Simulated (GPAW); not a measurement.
WBrCl3O (P1):

```cif
data_structure
_symmetry_space_group_name_H-M 'P1'
_symmetry_Int_Tables_number 1
_cell_length_a 3.8771
_cell_length_b 6.7907
_cell_length_c 6.8453
_cell_angle_alpha 84.801
_cell_angle_beta 73.589
_cell_angle_gamma 73.499
_cell_volume 165.75
loop_
_atom_site_label
_atom_site_type_symbol
_atom_site_symmetry_multiplicity
_atom_site_Wyckoff_symbol
_atom_site_fract_x
_atom_site_fract_y
_atom_site_fract_z
_atom_site_occupancy
W1 W 1 a 0.03607 0.99782 0.99643 1
Br1 Br 1 a 0.81663 0.19339 0.31812 1
Cl1 Cl 1 a 0.31702 0.81389 0.69527 1
Cl2 Cl 1 a 0.13279 0.69259 0.18213 1
Cl3 Cl 1 a 0.01345 0.30384 0.81121 1
O1 O 1 a 0.56204 0.99846 0.99684 1
```

How large are the leading components of χ(2) far below the gap, by density functional theory with PBE, without spin-orbit coupling?

By program:

| component | GPAW, PBE, without local fields, mesh 6×4×4 (pm/V) |
| --- | --- |
| xxx | 52.3 |
| xxy | 29.9 |
| xxz | 36.4 |
| xyy | 11.3 |

Sizes are given without sign. The space group P1 has no centre of inversion. A semilocal gap that is too small makes χ(2) too large.

Measured cost of this study's runs, whether or not they are used above (GPAW, PBE, WBrCl3O, 6 atoms, cutoff 500 eV), all on 1 thread of Arm Neoverse V1, shared host:

| run | k-mesh | wall time |
| --- | --- | --- |
| SCF | 6×4×4 | 2.4 min |
| states at fixed density | 8×4×4 | 12 min |
| states and momentum matrix elements | 6×4×4 | 4.4 min |
| second-harmonic response | 6×4×4 | 44 s |

Each time is that of one step. Some steps read the files of earlier runs, which need not all be listed here.

[Logs are printed without paths, hosts, clocks, repeated set-up lines and the standing remarks that a program may print on its own settings, such as how far it seeks lower states.]
